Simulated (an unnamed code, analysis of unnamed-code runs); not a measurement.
## Sr2CeO4 (Pbam): a line between two O sites for an added hole

Question: does an added hole stay on the O atom where it is started in Sr2CeO4 (Pbam), and if so, how high is the barrier for a hop to another O site nearby? Model: a cell of 84 host atoms.

Method: plane-wave PAW DFT, PBEsol+U; relaxation of all atoms of a supercell at fixed charge in a uniform background; PAW set soft_1, in the unnamed code.

Most raw output is cut from this account.

In doubt: a part-filled 4f shell, where there is one, can sit in one of many states (steps 3, 4, 5), so energies may not be the lowest and differences between runs may mislead; derivatives with an open 4f shell can jump between states (steps 3, 4, 5), which bears on forces and vibrations.

## 1. The starting structure

The cell holds 84 atoms: 24 Sr, 12 Ce and 48 O. Its edges and angles: a = 11.962 Å, b = 11.962 Å, c = 10.769 Å, α = 90.0°, β = 90.0°, γ = 61.0°. It derives from Sr2CeO4 (space group Pbam). Nearest the centre at fractional (0.500, 0.500, 0.500): O48 at 1.45 Å, O45 at 1.45 Å, Ce68 at 1.79 Å, Ce40 at 1.79 Å, O81 at 2.83 Å, O84 at 2.83 Å, O53 at 2.83 Å, O56 at 2.83 Å.

Hubbard terms: Ce f 5.0 eV, O p 7.0 eV. They were chosen, not fitted, to curb self-interaction in the shells named, the trial site's among them. The two sites are O48 and O45. The cell's shortest repeat is 10.8 Å.

## 2. The cell without the carrier

The neutral cell is relaxed first, from small random displacements, so that bond lengths and moments with the carrier can be set beside those of a relaxed cell without it.

Input file neutral.relax/input.yaml:

```yaml
crystal:
  lattice:
    - [6.07255357, 10.30594626, 0.0]
    - [-6.07255357, 10.30594626, 0.0]
    - [0.0, 0.0, 10.76866553]
  atoms:
    - { symbol: Sr, position: [0.308063, 0.87079, 0.166667] }
    - { symbol: Sr, position: [0.808063, 0.37079, 0.166667] }
    - { symbol: Sr, position: [0.191937, 0.62921, 0.166667] }
    - { symbol: Sr, position: [0.691937, 0.12921, 0.166667] }
    - { symbol: Sr, position: [0.12921, 0.191937, 0.166667] }
    - { symbol: Sr, position: [0.62921, 0.691937, 0.166667] }
    - { symbol: Sr, position: [0.37079, 0.308063, 0.166667] }
    - { symbol: Sr, position: [0.87079, 0.808063, 0.166667] }
[... 72 atom lines left out ...]
    - { symbol: O, position: [0.330391, 0.474589, 0.666667] }
    - { symbol: O, position: [0.830391, 0.974589, 0.666667] }
    - { symbol: O, position: [0.169609, 0.025411, 0.666667] }
    - { symbol: O, position: [0.669609, 0.525411, 0.666667] }
basis:
  ecutwfc: 420
  xc_grid: 2
hamiltonian:
  xc: pbesol
  hubbard:
    sites: [{ species: Ce, l: f, u_eff: 5.0 }, { species: O, l: p, u_eff: 7.0 }]
    projectors: ortho-atomic
  pseudopotentials: { kind: paw, paw: { folder: soft_1 }, xc_functional: pbe }
kpoints:
  mp_grid: { grid: [1, 1, 1] }
scf:
  occupations: { method: fermi_dirac, width: 0.01 }
  max_iter: 120
  lower_state_search: "off"
output:
  forces: true
relax:
  f_tol: 0.02
  max_steps: 70
  random_displacement: { amplitude: 0.04, seed: 1280 }
checkpoint:
  write: "../neutral.relax.run"
  compress: false
  write_wavefunctions: true
  write_every: 100000
```

Started as:

```
$ dft run input.yaml --threads 8 --pin off --max-ram 17899MiB --backend cpu --events-out ev --progress --plain --runs-dir out
```

Run time: 83 s. Hardware: 8 threads of Arm Neoverse V2, shared host; peak memory 2.1 GiB.

The largest displacement from an ideal site is 0.025 Å.

## 3. The hole on the first site

The nearest neighbour or neighbours of the site start displaced and the site's starting moment is changed by the carrier's spin, since a carrier doesn't trap itself in the undistorted lattice.

Input file A.relax/input.yaml:

```yaml
crystal:
  lattice:
    - [6.07255357, 10.30594626, 0.0]
    - [-6.07255357, 10.30594626, 0.0]
    - [0.0, 0.0, 10.76866553]
  atoms:
    - { symbol: Sr, position: [0.309611, 0.869148, 0.166967] }
    - { symbol: Sr, position: [0.809605, 0.36915, 0.166971] }
    - { symbol: Sr, position: [0.190261, 0.63038, 0.166966] }
    - { symbol: Sr, position: [0.690263, 0.130388, 0.166979] }
    - { symbol: Sr, position: [0.130531, 0.190093, 0.166978] }
    - { symbol: Sr, position: [0.630545, 0.690085, 0.166985] }
    - { symbol: Sr, position: [0.369292, 0.309437, 0.166987] }
    - { symbol: Sr, position: [0.869296, 0.80943, 0.166965] }
[... 72 atom lines left out ...]
    - { symbol: O, position: [0.327981, 0.475326, 0.666982] }
    - { symbol: O, position: [0.82798, 0.975329, 0.666983] }
    - { symbol: O, position: [0.171877, 0.02419, 0.666952] }
    - { symbol: O, position: [0.671863, 0.524204, 0.666973] }
total_charge: 1
basis:
  ecutwfc: 420
  xc_grid: 2
hamiltonian:
  xc: pbesol
  hubbard:
    sites: [{ species: Ce, l: f, u_eff: 5.0 }, { species: O, l: p, u_eff: 7.0 }]
    projectors: ortho-atomic
  pseudopotentials: { kind: paw, paw: { folder: soft_1 }, xc_functional: pbe }
kpoints:
  mp_grid: { grid: [1, 1, 1] }
magnetization:
  spin_polarized: true
  initial_magnetization: 1
  spin_locking: { lock_magnetization: hard }
scf:
  occupations: { method: fermi_dirac, width: 0.01 }
  max_iter: 120
  lower_state_search: "off"
output:
  forces: true
relax:
  f_tol: 0.015
  max_steps: 70
  escape_saddle: false
checkpoint:
  write: "../A.relax.run"
  compress: false
  write_wavefunctions: true
  write_every: 100000
```

It took 4.4 min on 8 threads; peak memory 3.4 GiB; 33 min of CPU time.

Step by step:

```
step  energy less that of the first step (eV)  largest force component (eV/Å)
   1                                   0.0000                          2.5108
   2                                  -0.0409                          2.3742
   3                                  -0.3274                          1.0582
   4                                  -0.5560                          0.1304
   5                                  -0.5665                          0.0799
   6                                  -0.5414                          0.2838
   7                                  -0.5719                          0.0253
   8                                  -0.5638                          0.1488
   9                                  -0.5733                          0.0297
  10                                  -0.5733                          0.0321
  11                                  -0.5736                          0.0078
```

Relaxation steps 6, 8, 10 were tried and not accepted.

The atoms that moved most (Å):

```
atom      dx      dy      dz  length
 O48   0.144  -0.113   0.000   0.183
Sr30  -0.040  -0.130   0.000   0.136
Ce40  -0.009   0.022   0.080   0.083
Ce68  -0.008   0.022  -0.080   0.083
Sr36   0.056  -0.016   0.000   0.058
 O20  -0.047   0.000   0.034   0.058
 O76  -0.047   0.001  -0.034   0.058
 O84  -0.001  -0.043  -0.030   0.052
```

The moves above count from the input, in which the site's nearest neighbours were already displaced; the distances below compare with the cell without the carrier.

Distances from O48 without and with the hole:

```
atom  without (Å)  with (Å)
Ce40         2.31      2.57
Ce68         2.31      2.57
Sr32         2.46      2.50
Sr30         2.60      2.70
 O45         2.91      3.07
```

The largest changes of the moments are 0.88 μB on O48, 0.01 μB on O73 and 0.01 μB on O17. The largest part sits on the chosen site.

## 4. The hole on the second site

The same start is made on the second site, to get the end of the hop.

Input file B.relax/input.yaml:

```yaml
crystal:
  lattice:
    - [6.07255357, 10.30594626, 0.0]
    - [-6.07255357, 10.30594626, 0.0]
    - [0.0, 0.0, 10.76866553]
  atoms:
    - { symbol: Sr, position: [0.309611, 0.869148, 0.166967] }
    - { symbol: Sr, position: [0.809605, 0.36915, 0.166971] }
[... 37 atom lines left out ...]
    - { symbol: Ce, position: [0.507978, 0.488022, 0.319155] }
[... 4 atom lines left out ...]
    - { symbol: O, position: [0.405675, 0.634758, 0.500303], spin: 1.0 }
[... 2 atom lines left out ...]
    - { symbol: O, position: [0.594185, 0.364728, 0.500313] }
[... 4 atom lines left out ...]
    - { symbol: O, position: [0.327999, 0.475312, 0.333619] }
[... 2 atom lines left out ...]
    - { symbol: O, position: [0.671872, 0.524186, 0.333645] }
[... 11 atom lines left out ...]
    - { symbol: Ce, position: [0.507957, 0.488036, 0.681461] }
[... 15 atom lines left out ...]
    - { symbol: O, position: [0.671863, 0.524204, 0.666973] }
total_charge: 1
basis:
  ecutwfc: 420
  xc_grid: 2
hamiltonian:
  xc: pbesol
  hubbard:
    sites: [{ species: Ce, l: f, u_eff: 5.0 }, { species: O, l: p, u_eff: 7.0 }]
    projectors: ortho-atomic
  pseudopotentials: { kind: paw, paw: { folder: soft_1 }, xc_functional: pbe }
kpoints:
  mp_grid: { grid: [1, 1, 1] }
magnetization:
  spin_polarized: true
  initial_magnetization: 1
  spin_locking: { lock_magnetization: hard }
scf:
  occupations: { method: fermi_dirac, width: 0.01 }
  max_iter: 120
  lower_state_search: "off"
output:
  forces: true
relax:
  f_tol: 0.015
  max_steps: 70
  escape_saddle: false
checkpoint:
  write: "../B.relax.run"
  compress: false
  write_wavefunctions: true
  write_every: 100000
```

The job ended after 3.4 min (8 threads; peak memory 3.4 GiB).

Distances from O45 without and with the hole:

```
atom  without (Å)  with (Å)
Ce68         2.31      2.57
Ce40         2.31      2.57
Sr29         2.46      2.50
Sr31         2.60      2.70
 O48         2.91      3.07
```

The largest changes of the moments are 0.88 μB on O45, 0.01 μB on O76 and 0.01 μB on O20. The largest part sits on the chosen site.

## 5. Points on the line between the two structures

All atoms move on the straight line between the two relaxed structures, 6.09 amu^1/2 Å long in mass-weighted terms. Each point starts from the state of the point before, once from either end, so that both localised states can be followed; the midpoint is also started with the carrier shared.

Input file A.x0500/input.yaml:

```yaml
crystal:
  lattice:
    - [6.07255357, 10.30594626, 0.0]
    - [-6.07255357, 10.30594626, 0.0]
    - [0.0, 0.0, 10.76866553]
  atoms:
    - { symbol: Sr, position: [0.308955, 0.870899, 0.166693] }
    - { symbol: Sr, position: [0.811394, 0.368145, 0.166424] }
[... 37 atom lines left out ...]
    - { symbol: Ce, position: [0.500063, 0.499784, 0.326584] }
[... 4 atom lines left out ...]
    - { symbol: O, position: [0.402924, 0.643212, 0.500309] }
[... 2 atom lines left out ...]
    - { symbol: O, position: [0.597053, 0.35639, 0.5003], spin: 1.0 }
[... 4 atom lines left out ...]
    - { symbol: O, position: [0.330453, 0.477498, 0.334917] }
[... 2 atom lines left out ...]
    - { symbol: O, position: [0.669624, 0.522133, 0.334934] }
[... 11 atom lines left out ...]
    - { symbol: Ce, position: [0.500058, 0.499778, 0.674031] }
[... 15 atom lines left out ...]
    - { symbol: O, position: [0.669622, 0.522122, 0.665672] }
total_charge: 1
basis:
  ecutwfc: 420
  xc_grid: 2
hamiltonian:
  xc: pbesol
  hubbard:
    sites: [{ species: Ce, l: f, u_eff: 5.0 }, { species: O, l: p, u_eff: 7.0 }]
    projectors: ortho-atomic
  pseudopotentials: { kind: paw, paw: { folder: soft_1 }, xc_functional: pbe }
kpoints:
  mp_grid: { grid: [1, 1, 1] }
magnetization:
  spin_polarized: true
  initial_magnetization: 1
  spin_locking: { lock_magnetization: hard }
scf:
  occupations: { method: fermi_dirac, width: 0.01 }
  max_iter: 120
  lower_state_search: "off"
output:
  forces: true
  eigenvalues: true
  eigenstates: { localisation: true }
  write_density: true
  write_potential: true
  volumetric_format: npy
checkpoint:
  read: "../A.x0375.run"
  write: "../A.x0500.run"
  compress: false
  write_wavefunctions: true
  write_every: 100000
```

Elapsed: 34 s, on 8 threads; peak memory 3.3 GiB.

States next to the filling edge at the first k-point, on the run's own zero (eigenstates.tsv). The participation number counts the atoms that a state is spread over, of 84; bands count from 0.

```
spin  band  energy (eV)  occupation  participation  largest share on  share
down   329        6.705        1.00           26.0               O51   0.07
down   330        6.714        1.00           27.5               O23   0.08
down   331        6.716        1.00           17.2               O45   0.14
down   332        6.728        1.00           16.8               O26   0.11
down   333        6.789        1.00           21.5               O49   0.09
down   334        6.794        1.00           18.6               O27   0.12
down   335        8.360        0.00            2.6               O48   0.57
down   336        9.476        0.00            2.5              Ce40   0.45
down   337        9.538        0.00            3.1              Ce40   0.39
down   338        9.549        0.00            3.2              Ce40   0.39
down   339        9.576        0.00            3.4              Ce40   0.38
  up   330        6.698        1.00           23.2               O49   0.09
  up   331        6.711        1.00           24.1               O23   0.09
  up   332        6.718        1.00           17.9               O45   0.13
  up   333        6.721        1.00           18.0               O26   0.13
  up   334        6.783        1.00           21.9               O49   0.08
  up   335        6.792        1.00           17.0               O27   0.13
  up   336        9.463        0.00            2.4              Ce40   0.46
  up   337        9.529        0.00            2.4              Ce40   0.46
  up   338        9.541        0.00            3.3              Ce12   0.35
  up   339        9.544        0.00            3.1              Ce40   0.40
  up   340        9.565        0.00            3.3              Ce40   0.37
```

Under PBEsol+U (5, 7 eV) at the zone centre alone, the highest filled state is spin down, spread over 19 of 84 atoms, and the lowest empty one, 1.57 eV above it, is spin down, spread over 3 of 84 atoms.

The largest moments in the atoms' spheres: O48 0.84, O17 0.03, O73 0.03, Ce40 0.01, Ce68 0.01, O52 0.01 μB.

Spin density in the ab plane at fractional z = 0.500, through the centre, with atoms of Sr and O within 0.45 Å of it.

Ten even steps from '0' (-0.13 × 1e-1 e/Å³) to '9' (7.02 × 1e-1 e/Å³), each cell a mean:
```
0000000000000000000000000000000000
0000000000000000000000000000000000
0000000000000000000000000000000000
0000000000000000000000000000000000
0000000000000000000000000000000000
0000000000000000000000000000000000
0000000000000000000000000000000000
0000000000000000000000000000000000
0000000000000000000000000000000000
0000000000000000000000000000000000
0000000000000000000000000000000000
0000000000000000000000000000000000
0000000000000000000000000000000000
0000000000000000000000000000000000
0000000000000000000140000000000000
0000000000000000000194000000000000
0000000000000000000000000000000000
0000000000000000000000000000000000
0000000000000000000000000000000000
0000000000000000000000000000000000
0000000000000000000000000000000000
0000000000000000000000000000000000
0000000000000000000000000000000000
0000000000000000000000000000000000
```
Columns run along a (12.0 Å), rows up along b (12.0 Å). Atoms in or near the plane, at fractional coordinates: Sr at (0.31, 0.88), Sr at (0.81, 0.37), Sr at (0.19, 0.63), Sr at (0.69, 0.12), Sr at (0.13, 0.19), Sr at (0.63, 0.69), Sr at (0.37, 0.31), Sr at (0.87, 0.81), O at (0.36, 0.09), O at (0.86, 0.59), O at (0.14, 0.41), O at (0.64, 0.91), O at (0.40, 0.64), O at (0.90, 0.13) and more.

Electrostatic potential energy in the ab plane at fractional z = 0.500, through the centre, with atoms of Sr and O within 0.45 Å of it. With pseudopotentials it is smooth inside the atoms' cores, unlike the true potential.

Values in eV, 13 rows by 16 columns, each cell a mean:
```
  10    8   11    0  -35   -8   11   12   12   -5   -7   11    8    9   11   12
   5  -27   -2    3  -90 -103   -3   11   12    3  -21    4    0  -40  -12   10
  12    3    2   12    1  -23    0   10    7    2    8   12    3  -84 -107   -5
   9    4  -11    3   12    9    6   12    3  -75  -79    0   12    3  -18    0
  11    1  -91  -95    0    3  -28   -1   11  -21  -81  -17    9   -8    4   11
  12   11   -9  -52   -7   11    6    6   13   11    7    6   11  -10  -19   11
  11    8   10    9    8   11   12   11   11   11   11    7    6   10   11   12
  12   -9  -25    7    6    0    8   11    5   -7    8    1  -67  -47    6   12
  10    9    0    8   -2  -93  -65    4    8  -24  -11    8  -46 -102  -14    9
   3  -36  -20    9    9  -32  -75   -7   10    8    6   11    9    2    4    9
   6  -65 -119  -15   11    8    7    8   10    2  -41  -27    9    4  -10   10
  12    5  -16   -3    9  -22  -13   12   12    6  -59 -120  -15    7  -20   -5
  12   12   11    8   10    6   -3   11   11   12    7  -12   -2   10   12   11
```
Columns run along a (12.0 Å; values clipped at the 3rd and 97th percentile), rows up along b (12.0 Å). Atoms in or near the plane, at fractional coordinates: Sr at (0.31, 0.88), Sr at (0.81, 0.37), Sr at (0.19, 0.63), Sr at (0.69, 0.12), Sr at (0.13, 0.19), Sr at (0.63, 0.69), Sr at (0.37, 0.31), Sr at (0.87, 0.81), O at (0.36, 0.09), O at (0.86, 0.59), O at (0.14, 0.41), O at (0.64, 0.91), O at (0.40, 0.64), O at (0.90, 0.13) and more.

Valence density in the ab plane at fractional z = 0.500, through the centre, with atoms of Sr and O within 0.45 Å of it. It is the smooth field of the valence electrons, not physical close to the nuclei.

Ten even steps from '0' (0.0 e/Å³) to '9' (7.6 e/Å³), each cell a mean:
```
0000000001000000000111000000000000
0111000023220000000148510000000000
0268300023232000000026730001110000
0038620002333100000001210002332100
0001210000111000000000000001322210
0000000000000000000111000000123310
0000010000001000000233210000001100
0000232100013531000132221000000000
0000232320003883000012221001341000
0000023321000242100000000001596200
0000001110000000000000000000145200
0000000000000000000000000000000000
0001100000000000000000000000000000
0014851000000000000100000122100000
0002783000111000002673000132320000
0000121000233210001597200022231000
0000000000122221000023100001221000
0012100000012321000000000000000000
0023221000000010000000000000000000
0013222100000000000001221000134200
0001222100134100000002323200039830
0000000000159620000000233310003531
0000000000014520000000012210000000
0000000000000000000000000000000000
```
Columns run along a (12.0 Å), rows up along b (12.0 Å). Atoms in or near the plane, at fractional coordinates: Sr at (0.31, 0.88), Sr at (0.81, 0.37), Sr at (0.19, 0.63), Sr at (0.69, 0.12), Sr at (0.13, 0.19), Sr at (0.63, 0.69), Sr at (0.37, 0.31), Sr at (0.87, 0.81), O at (0.36, 0.09), O at (0.86, 0.59), O at (0.14, 0.41), O at (0.64, 0.91), O at (0.40, 0.64), O at (0.90, 0.13) and more.

Free energies from the first end:

```
started from  fraction  energy (eV)  moment change on O48 (μB)  on O45 (μB)
  first site         0        0.000                       0.88         0.00
  first site     0.125        0.029                       0.87         0.00
  first site      0.25        0.114                       0.87         0.00
  first site     0.375        0.253                       0.85         0.00
  first site       0.5        0.445                       0.84         0.00
  first site     0.625        0.686                       0.82         0.00
 second site     0.875        0.028                       0.00         0.87
 second site      0.75        0.112                       0.00         0.87
 second site     0.625        0.251                       0.00         0.85
 second site       0.5        0.442                       0.00         0.84
 second site     0.375        0.682                       0.00         0.82
      shared       0.5        0.442                       0.00         0.84
 second site         1        0.000                       0.00         0.88
```

## 6. Results

```
barrier forward                               : 0.44 eV
barrier backward                              : 0.44 eV
distance of the two sites without the carrier : 2.91 Å
carrier at the midpoint                       : on one site
```

In words: On this line the hole must cross 0.44 eV to hop 2.91 Å; both ends have the same energy within 0.005 eV. At the midpoint the lowest state found keeps the carrier on one site, so the two localised curves cross in a cusp. This suggests weak coupling and a hop slower than the barrier alone implies, though U itself penalises the shared state. The start with the carrier shared fell onto one site. With an assumed attempt frequency of 1e13 per second the rate at 300 K would be 4e+05 per second for this barrier, if every crossing succeeded. A straight line need not be the lowest path, so the true barrier at this U can be lower, or higher if the ends can still break their symmetry. No run compares the localised hole with one spread in the band, so its binding is unknown and the barrier may exceed it. The program's search for lower electronic states was switched off in all runs, so that each state is followed; none is shown to be the lowest at its structure. No image-charge correction is applied; it nearly cancels along the line while the charge stays localised. Keep in mind: sampling at the zone centre alone can move energies of charged and open-shell states by tenths of an eV or more in cells of this size; gap and trapping depend on the U chosen (Ce f 5.0 eV, O p 7.0 eV); spin–orbit coupling, which can matter with heavy atoms, is left out.

[Logs are printed without paths, hosts, clocks, repeated set-up lines and the standing remarks that a program may print on its own settings, such as how far it seeks lower states.]

[Hosts, paths, dates, database ids (printed as entryN), source tags and the programs' standing remarks are cut or masked in the printed files.]
